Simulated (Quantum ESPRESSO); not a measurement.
**Energy-loss spectra of ZnS at finite momentum**

What would EELS show for ZnS at finite q? The cell comes from an older database entry, whose edges can differ from later determinations, mostly by under a per cent.

Main program and level: Quantum ESPRESSO 7.5; DFT, PBE, plane waves with norm-conserving potentials (PseudoDojo), scalar-relativistic, Liouville-Lanczos linear response at finite momentum transfer.

Report form: the programs' logs are mostly left out.

The database entry behind the starting cell differs from later determinations by our own check (about 0.1 % short), so it need not match the best structure at ambient conditions.

## (1) The structure

Symmetry: F-43m, No. 216, cubic system. The conventional cell has a = 5.404 Å, b = 5.404 Å, c = 5.404 Å, α = 90.00°, β = 90.00°, γ = 90.00°. Zn has 4 S at 2.34 Å nearest. Nearest to S lie 4 Zn at 2.34 Å. Farther neighbours and most contacts between anions are not listed.

## (2) Ground state

First the ground state: is it a metal or has it a gap?

This step: DFT, PBE, plane waves with norm-conserving potentials (PseudoDojo), scalar-relativistic, ground state (Quantum ESPRESSO 7.5).

scf.in

```
&control
  calculation = 'scf'
  prefix = 'x'
  outdir = './tmp'
  pseudo_dir = './'
  verbosity = 'high'
/
&system
  ibrav = 0
  nat = 2
  ntyp = 2
  ecutwfc = 90
  occupations = 'smearing'
  smearing = 'fd'
  degauss = 0.003675
  nbnd = 17
/
&electrons
  conv_thr = 1e-09
  electron_maxstep = 100
/
ATOMIC_SPECIES
  Zn 1.0 Zn.upf
  S 1.0 S.upf
CELL_PARAMETERS angstrom
  0.000000000000 2.702000000000 2.702000000000
  2.702000000000 0.000000000000 2.702000000000
  2.702000000000 2.702000000000 0.000000000000
ATOMIC_POSITIONS crystal
  Zn 0.750000000000 0.750000000000 0.750000000000
  S 0.000000000000 0.000000000000 0.000000000000
K_POINTS automatic
  7 7 7 0 0 0
```

Launch:

```console
$ mpirun -n 4 pw.x -nk 4 -in scf.in
```

It took 6.7 s on 4 MPI ranks of Arm Neoverse V1, shared host; peak memory 0.08 GiB; 26 s of CPU time.

Numbers from this step:

```
total energy           : -440.3 Ry
gap on the k-mesh      : 2.113 eV
direct gap on the mesh : 2.113 eV
```

There is a gap, 2.11 eV on this mesh (points off the mesh can give less).

## (3) Ground state with the final occupations

The ground state once more, with the occupations that the first run showed to fit.

scf.in: that of step 2 with these lines changed.

```diff
@@ -12,6 +12,3 @@
   ecutwfc = 90
-  occupations = 'smearing'
-  smearing = 'fd'
-  degauss = 0.003675
-  nbnd = 17
+  occupations = 'fixed'
 /
```

Launch:

```console
$ mpirun -n 4 pw.x -nk 4 -in scf.in
```

Elapsed: 6.3 s, on 4 MPI ranks; peak memory 0.07 GiB; 25 s of CPU time.

## (4) Loss function, TDDFT

At finite momentum transfer the loss function −Im 1/ε shows plasmons and single-particle transitions.

This step: DFT, PBE, plane waves with norm-conserving potentials (PseudoDojo), scalar-relativistic, Liouville-Lanczos linear response at finite momentum transfer (Quantum ESPRESSO 7.5).

eels.in

```
&lr_input
  prefix = 'x'
  outdir = './tmp'
  restart = .false.
/
&lr_control
  calculator = 'lanczos'
  itermax = 300
  q1 = 0.18245
  q2 = 0.0
  q3 = 0.0
  approximation = 'TDDFT'
  pseudo_hermitian = .true.
/
```

spectrum.in

```
&lr_input
  prefix = 'x'
  outdir = './tmp'
  eels = .true.
  itermax0 = 300
  itermax = 20000
  extrapolation = 'osc'
  epsil = 0.02205
  units = 1
  start = 0.0
  end = 40
  increment = 0.08
/
```

Launch:

```console
$ mpirun -n 4 turbo_eels.x -nk 4 -in eels.in
$ turbo_spectrum.x -in spectrum.in
```

The job ended after 7.5 min (4 MPI ranks; peak memory 0.31 GiB; 30 min of CPU time).

Read-outs, printed or worked out from the files:

| Quantity | Value |
| --- | --- |
| f-sum rule violated by | 70.82 % |
| centre of weight of the strongest loss peak in the window | 18.40 eV |

|q| = 0.30 Å⁻¹. The momentum lies along (1.00, 0.00, 0.00); sum at mesh points, not converged in k. The loss function −Im 1/ε(q,E), q = 0.30 Å⁻¹ by energy loss; read off at these points:

energy loss (eV), loss function −Im 1/ε(q,E), q = 0.30 Å⁻¹ and a bar:
```
        0       0.00 
        2       0.00 
        4       0.01 
        6       0.02 
        8       0.15 ###
       10       0.32 #####
       12       0.50 ########
       14       0.82 ##############
       16       1.36 #######################
       18       1.81 ##############################
       20       1.55 ##########################
       22       1.05 #################
       24       0.71 ############
       26       0.51 ########
       28       0.38 ######
       30       0.28 #####
       32       0.22 ####
       34       0.18 ###
       36       0.16 ###
       38       0.15 ###
       40       0.15 ##
```

The loss function −Im 1/ε(q,E), q = 0.30 Å⁻¹ has its highest peak at 18.2 eV.

## (5) Loss function, RPA

The inverse dielectric function at finite momentum is what electrons and inelastic X-rays measure.

eels.in: that of step 4 with these lines changed.

```diff
@@ -11,3 +11,3 @@
   q3 = 0.0
-  approximation = 'TDDFT'
+  approximation = 'RPA_with_CLFE'
   pseudo_hermitian = .true.
```

spectrum.in is that of step 4.

Run time: 7.3 min. Hardware: 4 MPI ranks; peak memory 0.29 GiB; 29 min of CPU time.

Numbers from this step:

```
f-sum rule violated by                                    : 71.03 %
centre of weight of the strongest loss peak in the window : 18.35 eV
```

|q| = 0.30 Å⁻¹. The momentum lies along (1.00, 0.00, 0.00); sum at mesh points, not converged in k. Loss function −Im 1/ε(q,E), q = 0.30 Å⁻¹ against energy loss; read off at these points:

energy loss (eV), loss function −Im 1/ε(q,E), q = 0.30 Å⁻¹ and a bar:
```
        0       0.00 
        2       0.00 
        4       0.01 
        6       0.02 
        8       0.16 ###
       10       0.32 ######
       12       0.50 #########
       14       0.81 ##############
       16       1.32 #######################
       18       1.73 ##############################
       20       1.47 #########################
       22       1.00 #################
       24       0.70 ############
       26       0.52 #########
       28       0.41 #######
       30       0.31 #####
       32       0.25 ####
       34       0.20 ###
       36       0.17 ###
       38       0.16 ###
       40       0.15 ###
```

The centre of weight of the strongest loss peak goes from 18.4 to 18.3 eV, at about the same cost.

## (6) What came out

```json
{
 "centre of weight of the strongest loss peak in the window (loss function, TDDFT, q = 0.30 per Å)": "18.4 eV",
 "centre of weight of the strongest loss peak in the window (loss function, RPA, q = 0.30 per Å)": "18.3 eV"
}
```

**Reading.** The centre of weight of the loss peak changes by under 1 % in “loss function, RPA”. At q = 0.30 Å⁻¹ the loss function has distinct maxima near 18.3 eV. Heights and fine structure depend on the k-mesh and the broadening typed, and on the length of the Lanczos chain. The window ends at 40 eV, and stronger loss can lie above it. Excitons are missing, and the PBE gap shifts the onset of loss.

[Machine, clock, banner and «Message from routine» lines are left out of the logs.]

[Logs are printed without paths, hosts, clocks, repeated set-up lines and the standing remarks that a program may print on its own settings, such as how far it seeks lower states.]

[Hosts, paths, dates, database ids (printed as entryN), source tags and the programs' standing remarks are cut or masked in the printed files.]
